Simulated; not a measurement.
# The substitutional impurity F_C in CaC2 (C2/c) at charge −1, part 2 of 2

Aim: the structure, spin and electronic states of F_C in CaC2 (C2/c) with charge −1. The model is a cell of 96 host atoms with 1 C taken out and 1 F put in.

Plane-wave PAW DFT, LDA; relaxation and single points of a defect supercell at fixed charge in a uniform background.

So far: The structure; Relaxing the atoms, LDA.

## Step 3: Single point on the relaxed structure

Level of this step: plane-wave PAW DFT, LDA; single point of a charged defect supercell on the structure relaxed with LDA.

This run also reports how far each state near the gap is spread.

Input file qm1.point/input.yaml:

```yaml
crystal:
  checkpoint: "../qm1.relax_smeared.run"
  host: checkpoint
total_charge: -1
basis:
  ecutwfc: 420
  xc_grid: 2
hamiltonian:
  xc: lda
kpoints:
  mp_grid: { grid: [1, 1, 1] }
scf:
  occupations: { method: fermi_dirac, width: 0.01 }
  max_iter: 80
output:
  forces: true
  eigenvalues: true
  charged_corrections:
    epsilon: [[3.98, 0.0, 0.16], [0.0, 4.47, 0.0], [0.16, 0.0, 4.34]]
    static_epsilon: [[8.94, 0.0, -0.29], [0.0, 8.51, 0.0], [-0.29, 0.0, 9.4]]
    defect_position: [0.645035, 0.429742, 0.469942]
  eigenstates: { localisation: true }
  populations: true
  band_densities: [{ bands: [v1, v1] }, { bands: [c1, c1] }]
  write_density: true
  write_potential: true
  volumetric_format: npy
checkpoint:
  write: "../qm1.point.run"
  compress: false
  write_wavefunctions: false
  write_every: 100000
```

The run is started by

```bash
> dft run input.yaml --threads 4 --pin off --max-ram 6594MiB --backend cpu --events-out ev --progress --plain --runs-dir out
```

Numbers of over 12 decimals in the logs are rounded to 6 here.

The program printed:

```text
[...]
crystal.checkpoint: the structure is that of <dir>, a `relax` run, at its step 10: its result, under lda at a charge of -1 e; 96 atoms read, 0 with a starting moment; no density is read with it (checkpoint.read); crystal.structure_sha256 for this input is
[...]
Crystal: 96 atoms, lattice volume = 1429.340 Å³
Basis set: ecut = 420 eV, 27923 PW (Γ), exchange–correlation on 180×144×200 points (8 copies of the dense FFT grid, shifted against one another)
Bands: 386, of which v1, the nominal top of the filled ones, is band 290 counted from 1 (289 counted from 0)
Symmetry: 1 space group operations
[...]
k-points: 1
[...]
SCF iter   1: F=—  HF=-72810.496915 eV  |F-HF|=—  |Δ(HF+E_count)|=         —  Δρ=1.03e-2  dr2=1.77e0  ethr=1.77e-3  ⟨swp⟩=6.0  Hψ=1538  notcnv=0  defer=51
[...]
SCF iter   8: F=-72809.976084 eV  HF=-72809.976084 eV  |F-HF|=3.06e-10  |Δ(HF+E_count)|=   8.88e-9  Δρ=1.19e-6  dr2=1.80e-8  ethr=1.72e-11  ⟨swp⟩=25.0  Hψ=3620  notcnv=0
SCF 1 converged in 8 iterations: F = -72809.976084 eV  dr2 = 1.80e-8
[...]
SCF converged after 8 iterations
Free energy (F): -72809.976084 eV
[...]
Internal energy: -72809.976084 eV  (E = F + TS)
E sigma→0 (E₀):  -72809.976084 eV
Entropy (-TS):   -0.000000 eV (-0.000 meV/atom)
Fermi energy:    6.525069 eV
[...]
--- Forces (eV/Å), atoms counted from 1 ---
  atom   1  Ca    -0.00630167     0.00118141    -0.00040758
  atom   2  Ca     0.00103281     0.00431499     0.00103902
  [... 1 atom left out ...]
  atom   4  Ca     0.00412360    -0.00564255     0.00189899
  [... 7 atoms left out ...]
  atom  12  C     -0.00067047    -0.00016550    -0.00191808
  [... 30 atoms left out ...]
  atom  43  C     -0.00118198     0.00185949     0.00109039
  atom  44  C     -0.00142954     0.00206165    -0.00613753
  [... 5 atoms left out ...]
  atom  50  Ca     0.00568759    -0.00017427     0.00295729
  atom  51  Ca    -0.00276010    -0.00162479     0.00175348
  [... 10 atoms left out ...]
  atom  62  F      0.00114641     0.00488825    -0.00322227
  [... 14 atoms left out ...]
  atom  77  Ca     0.00500446    -0.00415992     0.00191426
  atom  78  Ca     0.00241484    -0.00319230     0.00107524
  [... 11 atoms left out ...]
  atom  90  C     -0.00847915     0.00991256    -0.00576940
  [... 6 atoms left out ...]
  max |Σ_I F_I| component: 3.26e-5 eV/Å
[...]
F Makov-Payne    = n/a  (the rows are of the electrons' constant alone; dft place-levels tells what screens the charge)
[...]
--- Band table (eV) ---
[...]
--- Löwdin populations: 96 sites ---
  site symbol       q [e]
     0     Ca      8.3825
     1     Ca      8.3856
  [... 1 atom left out ...]
     3     Ca      8.3729
  [... 7 atoms left out ...]
    11      C      4.7026
  [... 30 atoms left out ...]
    42      C      4.6921
    43      C      4.6913
  [... 5 atoms left out ...]
    49     Ca      8.3773
    50     Ca      8.3709
  [... 10 atoms left out ...]
    61      F      7.3701
  [... 14 atoms left out ...]
    76     Ca      8.4020
    77     Ca      8.3900
  [... 11 atoms left out ...]
    89      C      5.0443
  [... 6 atoms left out ...]
  spilling = 0.014401 (of n_electrons = 580.000000)
--- Band densities, each state counted as filled ---
  window                                       electrons  max residual (eV)  cut levels
  bands: [v1, v1]                               2.000000             1.1e-9           0
  bands: [c1, c1]                               2.000000             4.4e-4           0
```

The job ended after 39 s (4 threads of Arm Neoverse N1, shared host; peak memory 1.8 GiB).

In the SCF lines HF is the Harris–Foulkes energy and dr2 the Hartree energy of the density residual, in eV; the loop may stop once dr2 is under the threshold and the program's other checks hold. Hψ counts applications of the Hamiltonian.

States next to the filling edge at the first k-point, on the run's own zero (eigenstates.tsv). The participation number counts the atoms that a state is spread over, of 96; bands count from 0.

| spin | band | energy (eV) | occupation | participation | largest share on | share |
| --- | --- | --- | --- | --- | --- | --- |
| both | 284 | 4.592 | 2.00 | 22.8 | C34 | 0.12 |
| both | 285 | 4.625 | 2.00 | 18.3 | C41 | 0.16 |
| both | 286 | 4.795 | 2.00 | 34.8 | C46 | 0.05 |
| both | 287 | 4.806 | 2.00 | 39.4 | C41 | 0.06 |
| both | 288 | 6.064 | 2.00 | 5.4 | C90 | 0.42 |
| both | 289 | 6.362 | 2.00 | 2.8 | C90 | 0.58 |
| both | 290 | 6.688 | 0.00 | 22.8 | C90 | 0.19 |
| both | 291 | 7.792 | 0.00 | 66.1 | Ca32 | 0.03 |
| both | 292 | 7.801 | 0.00 | 59.2 | C22 | 0.04 |
| both | 293 | 7.826 | 0.00 | 67.4 | Ca26 | 0.03 |
| both | 294 | 7.862 | 0.00 | 76.1 | C81 | 0.02 |

Under LDA at the zone centre alone, the highest filled state is spread over 3 of 96 atoms, and the lowest empty one, 0.33 eV above it, is spread over 23 of 96 atoms.

Löwdin populations of the atoms near the centre, and their excess over far atoms of the same element, which can also hold differences between inequivalent host sites (the log counts sites from 0):

| atom | distance from the centre (Å) | electrons | excess |
| --- | --- | --- | --- |
| F62 | 0.39 | 7.370 | - |
| C90 | 1.18 | 5.044 | 0.354 |
| Ca51 | 2.43 | 8.371 | -0.017 |
| Ca4 | 2.62 | 8.373 | -0.015 |
| Ca50 | 2.62 | 8.377 | -0.010 |
| Ca78 | 2.77 | 8.390 | 0.002 |
| Ca77 | 3.00 | 8.402 | 0.014 |
| C44 | 3.18 | 4.691 | 0.001 |

Smooth density of the highest filled band in the ac plane at fractional y = 0.430, through the centre, with atoms of Ca and C and F within 0.45 Å of it.

Ten steps, logarithmic in the rise over the least value, from '0' (0.00 Å⁻³) to '9' (0.14 Å⁻³), each cell a mean:
```
000000000000000000000000000000000000
000000000000000000000000000000000000
000000000000000000000000000000000000
000000000000000000000000000000000000
000000000000012200000000000000000000
000000000000011121000000000000000000
000000000000000000000110000000000000
000000000000000000001100122100000000
000000000000000000023124443200000000
000000000000000000122467764123210000
000000000000000000024678853454310000
000000000000000000134567546765310000
000000000000000000012576546653100100
000000000000000000013689722332211100
000000000000000000001145435555200000
000000000000000000000012233476300000
000000000000000000000000000233100000
000000000000000000000000000000000000
000000000000000000000000000000000000
000000000000000000000000000000000000
000000000000000000000000000000000000
000000000000000000000000000000000000
000000000000000000000000000000000000
000000000000000000000000000000000000
```
Columns run along a (12.8 Å), rows up along c (14.4 Å). Atoms in or near the plane, at fractional coordinates: Ca at (0.29, 0.37), C at (0.43, 0.28), C at (0.14, 0.47), Ca at (0.29, 0.87), C at (0.43, 0.78), C at (0.14, 0.97), Ca at (0.80, 0.39), C at (0.93, 0.28), F at (0.62, 0.45), Ca at (0.79, 0.88), C at (0.93, 0.78), C at (0.64, 0.97).

Smooth density of the lowest empty band in the ac plane at fractional y = 0.430, through the centre, with atoms of Ca and C and F within 0.45 Å of it.

Values in units of 1e-2 Å⁻³, 13 rows by 16 columns, each cell a mean:
```
0.1 0.3 0.3 0.0 0.0 0.3 0.3 0.2 0.1 0.2 0.2 0.0 0.0 0.3 0.2 0.1
0.2 0.2 0.1 0.1 0.2 0.2 0.1 0.1 0.2 0.2 0.1 0.1 0.2 0.2 0.1 0.1
0.0 0.1 0.2 0.3 0.2 0.0 0.1 0.1 0.1 0.2 0.3 0.3 0.2 0.0 0.0 0.1
0.0 0.0 0.2 0.2 0.1 0.0 0.1 0.0 0.1 0.3 0.4 0.2 0.1 0.1 0.1 0.0
0.2 0.0 0.0 0.1 0.2 0.1 0.0 0.0 0.1 0.2 0.2 0.5 0.2 0.0 0.0 0.0
0.0 0.0 0.0 0.0 0.1 0.1 0.1 0.0 0.1 0.3 1.8 4.9 1.9 0.1 0.1 0.1
0.1 0.0 0.2 0.0 0.0 0.1 0.2 0.1 0.0 0.1 0.9 1.8 0.6 0.0 0.2 0.2
0.1 0.1 0.0 0.0 0.1 0.3 0.1 0.1 0.0 2.7 3.2 0.0 0.1 0.1 0.1 0.1
0.2 0.1 0.1 0.2 0.2 0.0 0.1 0.4 0.1 0.0 0.0 0.1 0.0 0.0 0.0 0.2
0.0 0.1 0.3 0.2 0.0 0.0 0.1 0.2 0.1 0.1 0.2 0.1 0.0 0.0 0.2 0.1
0.1 0.1 0.2 0.2 0.1 0.0 0.0 0.0 0.1 0.1 0.2 0.1 0.1 0.1 0.0 0.0
0.3 0.1 0.0 0.1 0.2 0.1 0.1 0.0 0.3 0.1 0.0 0.1 0.3 0.2 0.1 0.0
0.0 0.0 0.1 0.0 0.1 0.2 0.3 0.2 0.0 0.0 0.0 0.0 0.1 0.2 0.3 0.1
```
Columns run along a (12.8 Å), rows up along c (14.4 Å). Atoms in or near the plane, at fractional coordinates: Ca at (0.29, 0.37), C at (0.43, 0.28), C at (0.14, 0.47), Ca at (0.29, 0.87), C at (0.43, 0.78), C at (0.14, 0.97), Ca at (0.80, 0.39), C at (0.93, 0.28), F at (0.62, 0.45), Ca at (0.79, 0.88), C at (0.93, 0.78), C at (0.64, 0.97).

Electrostatic potential energy in the ac plane at fractional y = 0.430, through the centre, with atoms of Ca and C and F within 0.45 Å of it. With pseudopotentials it is smooth inside the atoms' cores, unlike the true potential.

Values in eV, 13 rows by 16 columns, each cell a mean:
```
 10  -5 -34   1   0   1   8  10  10  -7 -32   2  -1  -1   8  10
 10   9   8  -6 -43 -23   6   9  10   9   8  -6 -43 -23   6   9
  9  10   9   3  -6   3 -18 -21   9  10   9   3  -4   4 -19 -22
  8   8   9  10   9   8  -6   1   9   8   9  10   9   8  -5   2
 -6   0   9   8   6   7   9   6  -5   0   9   8   5   6   9   6
  1   6   8   7   7   8  10   7   1   6   9   7   7   9  10   6
 10  -2 -30   2   8   8   9  10  10   4 -11   4   7   7   9  10
 10   2  -6   0 -24 -14   7  10   9  -5 -15  -2 -31 -18   7  10
 10  10   9  -6 -31  -9   0  -2   9  10   8  -3 -22  -3  -1  -2
 10  10   9   8   7   7 -24 -17   9  10  10   9   9   7 -25 -13
  3   4   9   9   8   7   7   7   2   4   9   9   7   7   7   8
 -8   1   8   7   5   7   9   4  -8   1   8   7   5   7   9   4
  8   7  -4   5   9   9  10   9   8   7  -4   5   9   9  10   8
```
Columns run along a (12.8 Å; values clipped at the 3rd and 97th percentile), rows up along c (14.4 Å). Atoms in or near the plane, at fractional coordinates: Ca at (0.29, 0.37), C at (0.43, 0.28), C at (0.14, 0.47), Ca at (0.29, 0.87), C at (0.43, 0.78), C at (0.14, 0.97), Ca at (0.80, 0.39), C at (0.93, 0.28), F at (0.62, 0.45), Ca at (0.79, 0.88), C at (0.93, 0.78), C at (0.64, 0.97).

From the caveats of place-levels on the LDA run of this state at the zone centre alone, each cut to its opening words:

- charge −1: how wide its charge is, is not read beside other atoms or cores, and a band state would take no correction
- charge −1: its only k-point is the zone centre, where a defect's energies can be off by tenths of an eV or more
- charge −1: a band-filling correction moves a carrier to the host's band edge, which changes its energy by -0.061 eV
- charge −1: its displacements don't fall off away from the defect: farther atoms stand 0.025 Å off the host's places

## Step 4: What came out

| Property | Result |
| --- | --- |
| charge | −1 |
| total moment | none, the run has no spin polarisation |
| energy gained in the first finished relaxation of this state as set up | 9.43 eV, from the randomly displaced start |
| largest displacement from the ideal sites | 0.39 Å |
| neighbours of F62 | C 1.54, Ca 2.29, Ca 2.34, Ca 2.66, Ca 2.96, C 3.04, C 3.08 Å |
| move of F62 off its site | 0.39 Å |
| highest filled state at the first k-point | spread over 3 of 96 atoms |
| lowest empty state at the first k-point | 0.33 eV above it, spread over 23 of 96 atoms |

What this shows: At charge −1 the cell relaxes by 9.43 eV from its start (a figure that depends in part on that start) in its first finished relaxation; after the last one (LDA) atoms stand up to 0.39 Å from the ideal sites; at the first k-point the highest filled state is spread over 3 of 96 atoms and the lowest empty one lies 0.33 eV above it. place-levels (LDA) holds charge −1 at 0 μB, and puts (0/−1) at 1.75 eV (with band filling) above the valence top, with a gap of 1.61 eV. The energy fell by 9.433 eV from the randomly displaced start; against the sites as typed, F62 ends farthest off, by 0.39 Å, once the mean shift is taken out. Under LDA at the zone centre alone, the place-levels run that reads this state adds a band-filling term of -0.06 eV, which it does where it finds carriers beyond a band edge of the host. Fixed occupations did not converge here, and a width of 0.01 eV did. Filled and empty levels lie under 1 eV apart, and no spin-polarised run was made, so a triplet could lie lower. Limits: sampling at the zone centre alone can move energies of charged and open-shell states by tenths of an eV or more in cells of this size; LDA makes the gap too small and tends to spread out bound carriers.

[Logs are printed without paths, hosts, clocks, repeated set-up lines and the standing remarks that a program may print on its own settings, such as how far it seeks lower states.]

[Hosts, paths, dates, database ids (printed as entryN), source tags and the programs' standing remarks are cut or masked in the printed files.]

[A defect's name tells the site on which it was built; relaxed atoms can leave that site.]

[For some hosts the program warned that the k-mesh of the response run may be too coarse for force constants and the static dielectric constant; such warnings are not shown here.]
